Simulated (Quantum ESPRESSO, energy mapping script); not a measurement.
# FeClO: energy mapping under PBE+U (4.5 eV), QE, GBRV, part 2 of 2

Aim: the exchange couplings of FeClO from the energies of a few collinear orders, and the ordering temperature that they give.

PBE with U = 4.5 eV on Fe d, ortho-atomic projectors; plane waves, U on orthogonalised atomic orbitals unless named otherwise, collinear spin, no spin–orbit coupling.

So far. Step 3 (Order 1: parallel, cell A of 6 atoms): The run ends ferromagnetic.

The database entry behind the starting cell differs from later determinations by our own check (an axis about 3.3 % short against later determinations), so it need not match the best structure at ambient conditions.

**4. Compensated +− start in cell A (6 atoms)**

Level of this step: PBE with U = 4.5 eV on Fe d, ortho-atomic projectors, GBRV potentials (Quantum ESPRESSO).

This order reverses 4 of the 4 neighbours at 2.90 Å and 0 of the 2 neighbours at 3.30 Å, counted for an average magnetic atom.

pw.in

```
&control
  calculation = 'scf'
  prefix = 'pw'
  outdir = './tmp/'
  pseudo_dir = './pseudo/'
  verbosity = 'low'
/
&system
  ibrav = 0
  nat = 6
  ntyp = 4
  ecutwfc = 45
  ecutrho = 360
  nbnd = 41
  occupations = 'smearing'
  smearing = 'fd'
  degauss = 0.00367493
  nspin = 2
  starting_magnetization(1) = 0.2500
  starting_magnetization(2) = -0.2500
/
&electrons
  conv_thr = 1.5e-08
  electron_maxstep = 120
  mixing_beta = 0.3
  mixing_mode = 'plain'
/
ATOMIC_SPECIES
  Fe1 55.8450 Fe.upf
  Fe2 55.8450 Fe.upf
  Cl 35.4500 Cl.upf
  O 15.9990 O.upf
CELL_PARAMETERS angstrom
  3.30000000 0.00000000 0.00000000
  0.00000000 3.75000000 0.00000000
  0.00000000 0.00000000 7.65000000
ATOMIC_POSITIONS crystal
  Fe1 0.00000000 0.50000000 0.09700000
  Fe2 0.50000000 0.00000000 0.90300000
  Cl 0.50000000 0.50000000 0.30500000
  Cl 0.00000000 0.00000000 0.69500000
  O 0.50000000 0.50000000 0.91700000
  O 0.00000000 0.00000000 0.08300000
K_POINTS automatic
  6 5 3 0 0 0
HUBBARD {ortho-atomic}
U Fe1-3d 4.5
U Fe2-3d 4.5
```

Started as:

```sh
$ OMP_NUM_THREADS=1 mpirun -n 4 pw.x -nk 4 -in pw.in > pw.out
```

The log of the run:

```text
[banner, memory and clock lines left out]
Program PWSCF v.7.5 starts
[...]
unit-cell volume          =     638.8564 (a.u.)^3
     number of atoms/cell      =            6
[...]
number of electrons       =        58.00
     number of Kohn-Sham states=           41
     kinetic-energy cutoff     =      45.0000  Ry
     charge density cutoff     =     360.0000  Ry
     scf convergence threshold =      1.5E-08
[...]
Exchange-correlation= SLA  PW   PBE  PBE
[...]
Hubbard projectors: ortho-atomic
     Hubbard parameters of DFT+U (Dudarev formulation) in eV:
[...]
atomic species   magnetization
[...]
4 Sym. Ops. (no inversion) found
[...]
number of k points=    24  Fermi-Dirac smearing, width (Ry)=  0.0037
[...]
Number of occupied Hubbard levels =   10.0000
     Atomic wfc used for Hubbard projectors are orthogonalized
[...]
iteration #  1     ecut=    45.00 Ry     beta= 0.30
[...]
Number of occupied Hubbard levels =   10.5973
[...]
total energy              =    -631.36605042 Ry
     estimated scf accuracy    <       1.49909959 Ry
     total magnetization       =    -0.00 Bohr mag/cell
     absolute magnetization    =     9.58 Bohr mag/cell
     iteration #  2     ecut=    45.00 Ry     beta= 0.30
[...]
total energy              =    -631.65640821 Ry
     estimated scf accuracy    <       0.17432739 Ry
     total magnetization       =    -0.00 Bohr mag/cell
     absolute magnetization    =     8.97 Bohr mag/cell
     iteration #  3     ecut=    45.00 Ry     beta= 0.30
[...]
total energy              =    -631.68566372 Ry
     estimated scf accuracy    <       0.04222612 Ry
     total magnetization       =     0.00 Bohr mag/cell
     absolute magnetization    =     9.20 Bohr mag/cell
[...]
total energy              =    -631.69949637 Ry
[...]
iteration # 12     ecut=    45.00 Ry     beta= 0.30
[...]
total energy              =    -631.69949645 Ry
     estimated scf accuracy    <       0.00000002 Ry
     total magnetization       =    -0.00 Bohr mag/cell
     absolute magnetization    =     9.18 Bohr mag/cell
     iteration # 13     ecut=    45.00 Ry     beta= 0.30
[...]
Magnetic moment per site  (integrated on atomic sphere of radius R)
     atom   1 (R=0.235)  charge= 12.7192  magn=  3.7964
     atom   2 (R=0.235)  charge= 12.7198  magn= -3.7967
[...]
0.584 -0.000  0.000  0.000 -0.811
      -0.000 -0.000  1.000 -0.000  0.000
[...]
occupation matrix ns (before diag.):
[...]
SPIN  2
     eigenvalues:
[...]
eigenvectors (columns):
[...]
occupation matrix ns (before diag.):
[...]
------------------------ ATOM    2 ------------------------
     Tr[ns(  2)] (up, down, total) =   0.78244  4.97082  5.75325
     Atomic magnetic moment for atom   2 =  -4.18838
     SPIN  1
     eigenvalues:
[...]
eigenvectors (columns):
[...]
occupation matrix ns (before diag.):
[...]
SPIN  2
     eigenvalues:
[...]
eigenvectors (columns):
[...]
occupation matrix ns (before diag.):
[...]
-0.003  0.000  0.000  0.992 -0.000
       0.000  0.000  0.000 -0.000  0.995
     Number of occupied Hubbard levels =   11.5065
 ------ SPIN UP ------------
          k = 0.0000 0.0000 0.0000 (  3281 PWs)   bands (ev):
   -85.4209 -80.1958 -51.4210 -51.3933 -51.3399 -46.3600 -46.3298 -46.2188
   -12.7785 -11.6977  -8.5031  -8.1319  -1.5472  -1.4905  -1.1519  -0.7838
    -0.1166   1.1995   1.9598   2.2636   3.1090   3.2233   3.4324   3.5364
[...]
17.7325
          k = 0.0000 0.0000 0.1438 (  3253 PWs)   bands (ev):
[...]
17.7790
          k = 0.0000 0.1760 0.0000 (  3255 PWs)   bands (ev):
[...]
17.9620
[...]
[... cut ...]
[...]
k =-0.5000 0.0000 0.0000 (  3270 PWs)   bands (ev):
[...]
k =-0.5000 0.0000 0.1438 (  3270 PWs)   bands (ev):
[...]
k =-0.5000 0.1760 0.0000 (  3256 PWs)   bands (ev):
[...]
------ SPIN DOWN ----------
[...]
k = 0.3333 0.3520 0.0000 (  3241 PWs)   bands (ev):
[...]
k = 0.3333 0.3520 0.1438 (  3235 PWs)   bands (ev):
[...]
k =-0.5000 0.3520 0.0000 (  3258 PWs)   bands (ev):
[...]
17.5659
          k =-0.5000 0.3520 0.1438 (  3232 PWs)   bands (ev):
[...]
3.9532   4.5967   4.6428   5.0217   6.2625   8.2896   8.4916   8.7073
     8.7548  10.1679  14.4807  14.5654  14.9796  15.5402  16.4716  16.5828
    17.2505
     the Fermi energy is     6.9991 ev
!    total energy              =    -631.69949650 Ry
     estimated scf accuracy    <          1.8E-09 Ry
     smearing contrib. (-TS)   =      -0.00000005 Ry
     internal energy E=F+TS    =    -631.69949645 Ry
     The total energy is F=E-TS. E is the sum of the following terms:
     one-electron contribution =    -695.33355290 Ry
     hartree contribution      =     366.71838484 Ry
     xc contribution           =     -92.22391788 Ry
     ewald contribution        =    -211.07461901 Ry
     Hubbard energy            =       0.21420850 Ry
     total magnetization       =    -0.00 Bohr mag/cell
     absolute magnetization    =     9.18 Bohr mag/cell
     convergence has been achieved in  13 iterations
```

Elapsed: 46 s, on 4 MPI ranks of Arm Neoverse V1, shared host; peak memory 0.84 GiB.

Spin moment in the sphere by atom:

```csv
atom,spin moment in the sphere (μB)
Fe1,3.80
Fe2,-3.80
Cl3,0.20
Cl4,-0.20
O5,-0.05
O6,0.05
```

The run ends antiferromagnetic, 1.79 meV a magnetic atom below the parallel order of its cell.

**5. Run 3 (parallel; cell B, 12 atoms)**

The parallel order again, as the reference for this cell.

pw.in

```
&control
  calculation = 'scf'
  prefix = 'pw'
  outdir = './tmp/'
  pseudo_dir = './pseudo/'
  verbosity = 'low'
/
&system
  ibrav = 0
  nat = 12
  ntyp = 3
  ecutwfc = 45
  ecutrho = 360
  nbnd = 87
  occupations = 'smearing'
  smearing = 'fd'
  degauss = 0.00367493
  nspin = 2
  starting_magnetization(1) = 0.2500
/
&electrons
  conv_thr = 3.0e-08
  electron_maxstep = 120
  mixing_beta = 0.3
  mixing_mode = 'plain'
/
ATOMIC_SPECIES
  Fe 55.8450 Fe.upf
  Cl 35.4500 Cl.upf
  O 15.9990 O.upf
CELL_PARAMETERS angstrom
  -3.30000000 3.75000000 0.00000000
  -3.30000000 -3.75000000 0.00000000
  3.30000000 0.00000000 7.65000000
ATOMIC_POSITIONS crystal
  Fe 0.79850000 0.29850000 0.09700000
  Fe 0.29850000 0.79850000 0.09700000
  Fe 0.70150000 0.70150000 0.90300000
  Fe 0.20150000 0.20150000 0.90300000
  Cl 0.65250000 0.15250000 0.30500000
  Cl 0.15250000 0.65250000 0.30500000
  Cl 0.84750000 0.84750000 0.69500000
  Cl 0.34750000 0.34750000 0.69500000
  O 0.95850000 0.45850000 0.91700000
  O 0.45850000 0.95850000 0.91700000
  O 0.54150000 0.54150000 0.08300000
  O 0.04150000 0.04150000 0.08300000
K_POINTS automatic
  4 4 4 0 0 0
HUBBARD {ortho-atomic}
U Fe-3d 4.5
```

The log of the run:

```text
[banner, memory and clock lines left out]
Program PWSCF v.7.5 starts
[...]
unit-cell volume          =    1277.7128 (a.u.)^3
     number of atoms/cell      =           12
[...]
number of electrons       =       116.00
     number of Kohn-Sham states=           87
     kinetic-energy cutoff     =      45.0000  Ry
     charge density cutoff     =     360.0000  Ry
[...]
The total energy is F=E-TS. E is the sum of the following terms:
     one-electron contribution =   -1390.72244695 Ry
     hartree contribution      =     733.54681196 Ry
     xc contribution           =    -184.49688268 Ry
     ewald contribution        =    -422.14923802 Ry
     Hubbard energy            =       0.42324808 Ry
     total magnetization       =    20.00 Bohr mag/cell
     absolute magnetization    =    20.02 Bohr mag/cell
     convergence has been achieved in  12 iterations
[key lines of the parts left out:]
!    total energy              =   -1263.39850951 Ry
the Fermi energy is     6.8376 ev
```

The job ended after 3.3 min (4 MPI ranks; peak memory 1.4 GiB; 13 min of CPU time).

The run ends ferromagnetic. For each magnetic atom its energy differs from the parallel run of the first cell by -0.14 meV, an error that one common reference would have brought in.

**6. Run 4 (compensated +−+−; cell B, 12 atoms)**

This order reverses 2 of the 4 neighbours at 2.90 Å and 2 of the 2 neighbours at 3.30 Å, counted for an average magnetic atom.

Changes to pw.in since step 5:

```diff
@@ -10,6 +10,6 @@
   nat = 12
-  ntyp = 3
+  ntyp = 4
   ecutwfc = 45
   ecutrho = 360
-  nbnd = 87
+  nbnd = 78
   occupations = 'smearing'
@@ -19,2 +19,3 @@
   starting_magnetization(1) = 0.2500
+  starting_magnetization(2) = -0.2500
 /
@@ -27,3 +28,4 @@
 ATOMIC_SPECIES
-  Fe 55.8450 Fe.upf
+  Fe1 55.8450 Fe.upf
+  Fe2 55.8450 Fe.upf
   Cl 35.4500 Cl.upf
@@ -35,6 +37,6 @@
 ATOMIC_POSITIONS crystal
-  Fe 0.79850000 0.29850000 0.09700000
-  Fe 0.29850000 0.79850000 0.09700000
-  Fe 0.70150000 0.70150000 0.90300000
-  Fe 0.20150000 0.20150000 0.90300000
+  Fe1 0.79850000 0.29850000 0.09700000
+  Fe2 0.29850000 0.79850000 0.09700000
+  Fe1 0.70150000 0.70150000 0.90300000
+  Fe2 0.20150000 0.20150000 0.90300000
   Cl 0.65250000 0.15250000 0.30500000
@@ -50,2 +52,3 @@
 HUBBARD {ortho-atomic}
-U Fe-3d 4.5
+U Fe1-3d 4.5
+U Fe2-3d 4.5
```

The log of the run:

```text
[banner, memory and clock lines left out]
Program PWSCF v.7.5 starts
[...]
unit-cell volume          =    1277.7128 (a.u.)^3
     number of atoms/cell      =           12
[...]
number of electrons       =       116.00
     number of Kohn-Sham states=           78
     kinetic-energy cutoff     =      45.0000  Ry
     charge density cutoff     =     360.0000  Ry
[...]
The total energy is F=E-TS. E is the sum of the following terms:
     one-electron contribution =   -1391.11242059 Ry
     hartree contribution      =     733.77586266 Ry
     xc contribution           =    -184.40667617 Ry
     ewald contribution        =    -422.14923802 Ry
     Hubbard energy            =       0.45023951 Ry
     total magnetization       =     0.00 Bohr mag/cell
     absolute magnetization    =    17.38 Bohr mag/cell
     convergence has been achieved in  13 iterations
[key lines of the parts left out:]
!    total energy              =   -1263.44223261 Ry
the Fermi energy is     6.8715 ev
```

The job ended after 4.4 min (4 MPI ranks; peak memory 1.6 GiB; 18 min of CPU time).

The run ends antiferromagnetic, 148.72 meV a magnetic atom below the parallel order of its cell.

**7. Run 5 (uncompensated +++−; cell B, 12 atoms)**

This order reverses 2 of the 4 neighbours at 2.90 Å and 1 of the 2 neighbours at 3.30 Å, counted for an average magnetic atom.

Changes to pw.in since step 6:

```diff
@@ -13,3 +13,3 @@
   ecutrho = 360
-  nbnd = 78
+  nbnd = 83
   occupations = 'smearing'
@@ -38,3 +38,3 @@
   Fe1 0.79850000 0.29850000 0.09700000
-  Fe2 0.29850000 0.79850000 0.09700000
+  Fe1 0.29850000 0.79850000 0.09700000
   Fe1 0.70150000 0.70150000 0.90300000
```

The log of the run:

```text
[banner, memory and clock lines left out]
Program PWSCF v.7.5 starts
[...]
unit-cell volume          =    1277.7128 (a.u.)^3
     number of atoms/cell      =           12
[...]
number of electrons       =       116.00
     number of Kohn-Sham states=           83
     kinetic-energy cutoff     =      45.0000  Ry
     charge density cutoff     =     360.0000  Ry
[...]
The total energy is F=E-TS. E is the sum of the following terms:
     one-electron contribution =   -1390.90117122 Ry
     hartree contribution      =     733.63052391 Ry
     xc contribution           =    -184.43892446 Ry
     ewald contribution        =    -422.14923802 Ry
     Hubbard energy            =       0.43820172 Ry
     total magnetization       =    10.00 Bohr mag/cell
     absolute magnetization    =    18.49 Bohr mag/cell
     convergence has been achieved in  14 iterations
[key lines of the parts left out:]
!    total energy              =   -1263.42060821 Ry
the Fermi energy is     6.9486 ev
```

Elapsed: 3.8 min, on 4 MPI ranks; peak memory 1.4 GiB.

The run ends ferrimagnetic, 75.17 meV a magnetic atom below the parallel order of its cell.

**8. From energies to couplings**

Each energy difference is a sum of couplings weighted by the pairs that the order reverses. A few near shells are fitted to the differences by least squares. Energies are those extrapolated to zero occupation width, not the free energies F.

The orders that converged (zero: parallel moments in the same cell):

```csv
order,atoms,energy (meV a magnetic atom),moments (μB),moments kept as typed,"opposed neighbours at 2.90, 3.30 Å"
parallel in cell A,6,0.00,3.81,yes,"0, 0"
compensated +− in cell A,6,-1.79,3.80,yes,"4, 0"
parallel in cell B,12,0.00,3.81,yes,"0, 0"
compensated +−+− in cell B,12,-148.72,3.75,yes,"2, 2"
uncompensated +++− in cell B,12,-75.17,3.74 to 3.80,yes,"2, 1"
```

Fitted to E = −Σ J e·e over ordered pairs of unit vectors (J > 0 favours parallel moments):

| pair | distance (Å) | neighbours | J (meV) |
| --- | --- | --- | --- |
| Fe–Fe | 2.90 | 4 | -0.232 |
| Fe–Fe | 3.30 | 2 | -37.0 |

These orders cannot tell some unfitted shells from fitted ones: the value at 2.90 Å holds J(2.90) + J(5.50) + J(6.05) and the value at 3.30 Å holds J(3.30) + J(3.75); other unfitted shells add to the values wholly or in part. No temperature is drawn.

Limits of this fit: a shell as near as the strongest one is not fixed by these orders, so no temperature is drawn.

**9. Results**

- lowest order tried: compensated +−+− in cell B
- largest fitted value (a combination of shells), Fe–Fe at 3.30 Å: -37.0 meV

What this shows: Of the orders tried, FeClO prefers the order “compensated +−+− in cell B” under PBE+U (4.5 eV), QE, GBRV, with 2 of 4 neighbours at 2.90 Å and 2 of 2 neighbours at 3.30 Å opposed. Orders that were not tried, spirals among them, may lie lower. The largest fitted value is -37 meV, at 3.30 Å. It is a combination of shells that these orders cannot split, so neither its size nor its sign can be laid on that pair alone. The orders also reverse pairs at 3.75 and 5.50 Å, which are not fitted, so the fitted values hold their part too. No fitted order reverses the pairs at 5.00 Å, so their coupling is unknown and is set to zero in the model. The 3 differences hold only 2 independent equations for a pair model, so the fit of 2 couplings has none to spare and its small miss tests the pair form alone. In the fitted orders moments change by up to 1.9 % against the parallel run of the same cell, so their size stays put. A shell as near as the strongest one is not fixed by these orders, so no temperature is given. With a near shell that the orders cannot separate, no temperature is given.

[Logs and program files are shortened in this print: banners, set-up blocks, solver, clock and traceback lines can be left out without a mark of their own.]

[Logs are printed without paths, hosts, clocks, repeated set-up lines and the standing remarks that a program may print on its own settings, such as how far it seeks lower states.]

[Hosts, paths, dates, database ids (printed as entryN), source tags and the programs' standing remarks are cut or masked in the printed files.]

[Where a cell is said to come from a database of computed structures, the database is the Materials Project.]
